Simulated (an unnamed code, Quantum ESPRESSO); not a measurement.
## Optical response of a layer of ZrSeS (model structure)

A sheet has no bulk dielectric constant, so the results for ZrSeS (model structure) are given per area. The cell was made here by substitution or stacking, whether or not such a phase is known. The cell is first relaxed with the unnamed code.

Method: DFT, PBE, plane waves with norm-conserving potentials (PseudoDojo), scalar-relativistic, independent-particle optical response without local fields and without the non-local commutator, in Quantum ESPRESSO 7.5.

Report form: the programs' logs are mostly left out.

## (1) The structure

The cell holds 3 atoms: 1 Zr, 1 Se and 1 S. Its edges and angles: a = 3.611 Å, b = 3.611 Å, c = 29.845 Å, α = 90.0°, β = 90.0°, γ = 120.0°. All Ti replaced by Zr in a single layer of TiSeS. Vacuum lies along c. The height across the vacuum is the one that the program set for its solve, not the one typed.

Coordinates:

```cif
data_structure
_symmetry_space_group_name_H-M 'P 1'
_symmetry_Int_Tables_number 1
_cell_length_a 3.6106
_cell_length_b 3.6106
_cell_length_c 29.8454
_cell_angle_alpha 90.000
_cell_angle_beta 90.000
_cell_angle_gamma 120.000
_cell_volume 336.95
loop_
_atom_site_label
_atom_site_type_symbol
_atom_site_fract_x
_atom_site_fract_y
_atom_site_fract_z
_atom_site_occupancy
Zr1 Zr 0.00000 0.00000 0.31246 1
Se2 Se 0.66667 0.33333 0.36761 1
S3 S 0.33333 0.66667 0.26633 1
```

## (2) Relaxation

The structure was built or cut out here, so it is relaxed before any spectrum is computed.

This step: DFT, PBE, plane-wave PAW, default files, scalar-relativistic, relaxation (unnamed code).

Contents of input.yaml:

```yaml
crystal:
  lattice:
    - [3.6105838735, 2.9e-09, 0.0]
    - [-1.8052919393, 3.1268573555, 0.0]
    - [0.0, 0.0, 18.92030911]
  atoms:
    - { symbol: Zr, position: [0.0, 0.0, 0.49288607] }
    - { symbol: Se, position: [0.6666666667, 0.3333333333, 0.57988003] }
    - { symbol: S, position: [0.3333333333, 0.6666666667, 0.42011997] }
  periodic: [true, true, false]
kpoints:
  mp_grid: { grid: [7, 7, 1] }
scf:
  occupations: { method: fermi_dirac, width: 0.05 }
hamiltonian:
  xc: pbe
output:
  forces: true
  stress: true
relax:
  f_tol: 0.02
  max_steps: 50
  cell: {}
```

On the command line:

```console
$ dft run input.yaml --threads 4 --pin off --max-ram 8192MiB --backend cpu --events-out ev --progress --plain --runs-dir out
```

Run time: 9.6 s. Hardware: 4 threads of Arm Neoverse V2, shared host; peak memory 0.61 GiB.

With the open boundary the program solves in a cell lengthened to 29.8 Å along the normal; volumes below are of that cell.

The steps of the relaxation:

```
step  energy less that of the first step (eV)  largest force component (eV/Å)  volume (Å³)
   1                                   0.0000                          0.8375       336.95
   2                                  -0.0845                          0.8453       360.22
   3                                  -0.1282                          0.0872       367.20
   4                                  -0.1315                          0.0258       362.81
   5                                  -0.1316                          0.0049       362.28
  6*                                  -0.1323                          0.0050       362.28
```

Relaxation steps marked * repeat the geometry before them on a plane-wave basis chosen anew for their cell, so energy and pressure can jump there.

The run keeps the 6 symmetry operations that it works with, so distortions that break them were not tested.

```
cell as run  before  after  change
      a (Å)   3.611  3.744  +3.7 %
      b (Å)   3.611  3.744  +3.7 %
```

The relaxed structure:

```cif
data_structure
_symmetry_space_group_name_H-M 'P 1'
_symmetry_Int_Tables_number 1
_cell_length_a 3.7439
_cell_length_b 3.7439
_cell_length_c 29.8454
_cell_angle_alpha 90.000
_cell_angle_beta 90.000
_cell_angle_gamma 120.000
_cell_volume 362.28
loop_
_atom_site_label
_atom_site_type_symbol
_atom_site_fract_x
_atom_site_fract_y
_atom_site_fract_z
_atom_site_occupancy
Zr1 Zr 0.00000 0.00000 0.31267 1
Se2 Se 0.66667 0.33333 0.36751 1
S3 S 0.33333 0.66667 0.26622 1
```

The relaxation ends with a largest force component of 0.0050 eV/Å.

## (3) Ground state

First the ground state: is it a metal or has it a gap?

This step: DFT, PBE, plane waves with norm-conserving potentials (PseudoDojo), scalar-relativistic, ground state (Quantum ESPRESSO 7.5).

The cell differs from the one that the last finished run ended in (c 29.845 → 18.920 Å).

Contents of scf.in:

```
&control
  calculation = 'scf'
  prefix = 'x'
  outdir = './tmp'
  pseudo_dir = './'
  verbosity = 'high'
/
&system
  ibrav = 0
  nat = 3
  ntyp = 3
  ecutwfc = 70
  occupations = 'smearing'
  smearing = 'fd'
  degauss = 0.003675
  nbnd = 21
/
&electrons
  conv_thr = 1e-09
  electron_maxstep = 100
/
ATOMIC_SPECIES
  Zr 1.0 Zr.upf
  Se 1.0 Se.upf
  S 1.0 S.upf
CELL_PARAMETERS angstrom
  3.743865944500 0.000000003030 0.000000000000
  -1.871932974874 3.242283014785 0.000000000000
  0.000000000000 0.000000000000 18.920309110000
ATOMIC_POSITIONS crystal
  Zr 0.000000000000 0.000000000000 0.493372684100
  Se 0.666666666667 0.333333333333 0.579887842900
  S 0.333333333333 0.666666666667 0.420112157100
K_POINTS automatic
  7 7 1 0 0 0
```

On the command line:

```console
$ mpirun -n 4 pw.x -nk 4 -in scf.in
```

Read-outs, printed or worked out from the files:

```
total energy           : -366.1 Ry
gap on the k-mesh      : 0.7702 eV
direct gap on the mesh : 1.255 eV
```

There is a gap, 0.77 eV on this mesh (points off the mesh can give less), so no carriers' term is needed.

## (4) Ground state with the final occupations

The ground state once more, with the occupations that the first run showed to fit.

scf.in, as its differences from that of step 3:

```diff
@@ -12,6 +12,3 @@
   ecutwfc = 70
-  occupations = 'smearing'
-  smearing = 'fd'
-  degauss = 0.003675
-  nbnd = 21
+  occupations = 'fixed'
 /
```

On the command line:

```console
$ mpirun -n 4 pw.x -nk 4 -in scf.in
```

## (5) Bands on the whole mesh, 17×17×1

At the fixed density, many empty bands are solved on the mesh of the response, since the spectrum sums over them.

This step: DFT, PBE, plane waves with norm-conserving potentials (PseudoDojo), scalar-relativistic, bands at fixed density (Quantum ESPRESSO 7.5).

nscf.in, as its differences from scf.in of step 4:

```diff
@@ -1,3 +1,3 @@
 &control
-  calculation = 'scf'
+  calculation = 'nscf'
   prefix = 'x'
@@ -5,3 +5,2 @@
   pseudo_dir = './'
-  verbosity = 'high'
 /
@@ -13,2 +12,5 @@
   occupations = 'fixed'
+  nbnd = 50
+  nosym = .true.
+  noinv = .true.
 /
@@ -17,2 +19,3 @@
   electron_maxstep = 100
+  diago_full_acc = .true.
 /
@@ -31,2 +34,2 @@
 K_POINTS automatic
-  7 7 1 0 0 0
+  17 17 1 0 0 0
```

On the command line:

```console
$ mpirun -n 4 pw.x -nk 4 -in nscf.in
```

## (6) Dielectric function

The spectrum is a sum over vertical transitions between filled and empty bands at the fixed density, so many empty bands are needed.

This step: DFT, PBE, plane waves with norm-conserving potentials (PseudoDojo), scalar-relativistic, independent-particle optical response without local fields and without the non-local commutator (Quantum ESPRESSO 7.5).

Contents of epsilon.in:

```
&inputpp
  prefix = 'x'
  outdir = './tmp'
  calculation = 'eps'
/
&energy_grid
  smeartype = 'gauss'
  intersmear = 0.2
  wmin = 0.0
  wmax = 15
  nw = 500
/
```

On the command line:

```console
$ mpirun -n 4 epsilon.x -nk 4 -in epsilon.in
```

Numbers from this step:

| Quantity | Value |
| --- | --- |
| static polarisability along x | 6.636 Å |

The absorbance of the free sheet, E ∥ x or y has structure finer than the step of the table below, so its rows give means over 0.5 eV, whole bins alone (the curve runs from 0 to 15 eV). Peaks (eV: height): 2.10: 13.1, 5.41: 17.7, 8.81: 10.9, 12.20: 10.5.

Sum at mesh points, not converged in k; values under the direct gap are tails of Lorentzian lines. Absorbance of the free sheet, E ∥ x or y against photon energy; means over each step:

```
photon energy (eV)  absorbance of the free sheet, E ∥ x or y (%)
               0.5                                        0.0572
               1.0                                         0.655
               1.5                                          4.82
               2.0                                          12.3
               2.5                                          5.53
               3.0                                          3.78
               3.5                                          5.05
               4.0                                          8.39
               4.5                                          10.8
               5.0                                          14.8
               5.5                                          15.9
               6.0                                          13.6
               6.5                                          8.96
               7.0                                          7.61
               7.5                                          8.37
               8.0                                          7.70
               8.5                                          9.14
               9.0                                          9.61
               9.5                                          8.83
              10.0                                          9.33
              10.5                                          8.22
              11.0                                          8.03
              11.5                                          8.61
              12.0                                          9.21
              12.5                                          9.19
              13.0                                          8.86
              13.5                                          6.56
              14.0                                          5.82
              14.5                                          5.99
```

Sum at mesh points, not converged in k; values under the direct gap are tails of Lorentzian lines. The Im polarisability per area, E ∥ x or y by photon energy; read off at these points:

```
photon energy (eV)  Im polarisability per area, E ∥ x or y (Å)
              0.00                                           0
              0.50                                       0.152
              1.00                                       0.673
              1.50                                        4.82
              1.89                                        12.2
              2.00                                        11.0
              2.50                                        2.84
              3.00                                        1.66
              3.50                                        2.44
              4.00                                        3.82
              4.50                                        4.16
              5.00                                        5.38
              5.38                                        6.34
              5.50                                        5.77
              6.00                                        4.43
              6.50                                        2.45
              7.00                                        1.80
              7.50                                        1.81
              8.00                                        1.66
              8.50                                        1.87
              9.00                                        1.82
              9.50                                        1.60
             10.00                                        1.53
             10.50                                        1.18
             11.00                                        1.24
             11.50                                        1.22
             12.00                                        1.24
             12.50                                        1.26
             13.00                                        1.23
             13.50                                       0.824
             14.00                                       0.715
             14.50                                       0.681
             15.00                                       0.535
```

## (7) Summary of results

- static polarisability along x: 6.64 Å

**Reading.** At this level (PBE, independent particles) the ZrSeS sheet has a static in-plane polarisability of 6.64 Å and absorbs 10.8 % of green light at normal incidence. Excitons and phonon-assisted transitions are missing, and so are local fields; PBE gaps are as a rule too small, which pulls the onset down and the polarisability up. epsilon.x leaves out the commutator of the non-local potential, so its intensities are off, as a rule too high. In the base run the cell is 18.9 Å high, and the in-plane polarisability is (ε − 1) times that height over 4π; a run in another cell uses its own height. The mesh misses the corner K of the hexagonal zone, so gaps read from it can be too wide where band edges lie there. The sum runs over mesh points 0.11 Å⁻¹ apart with no interpolation, so peaks are partly noise of the mesh; over so small a direct gap single mesh points weigh heavily, so ε∞, n and their changes from run to run can be far off.

[Machine, clock, banner and «Message from routine» lines are left out of the logs.]

[Logs are printed without paths, hosts, clocks, repeated set-up lines and the standing remarks that a program may print on its own settings, such as how far it seeks lower states.]

[Hosts, paths, dates, database ids (printed as entryN), source tags and the programs' standing remarks are cut or masked in the printed files.]
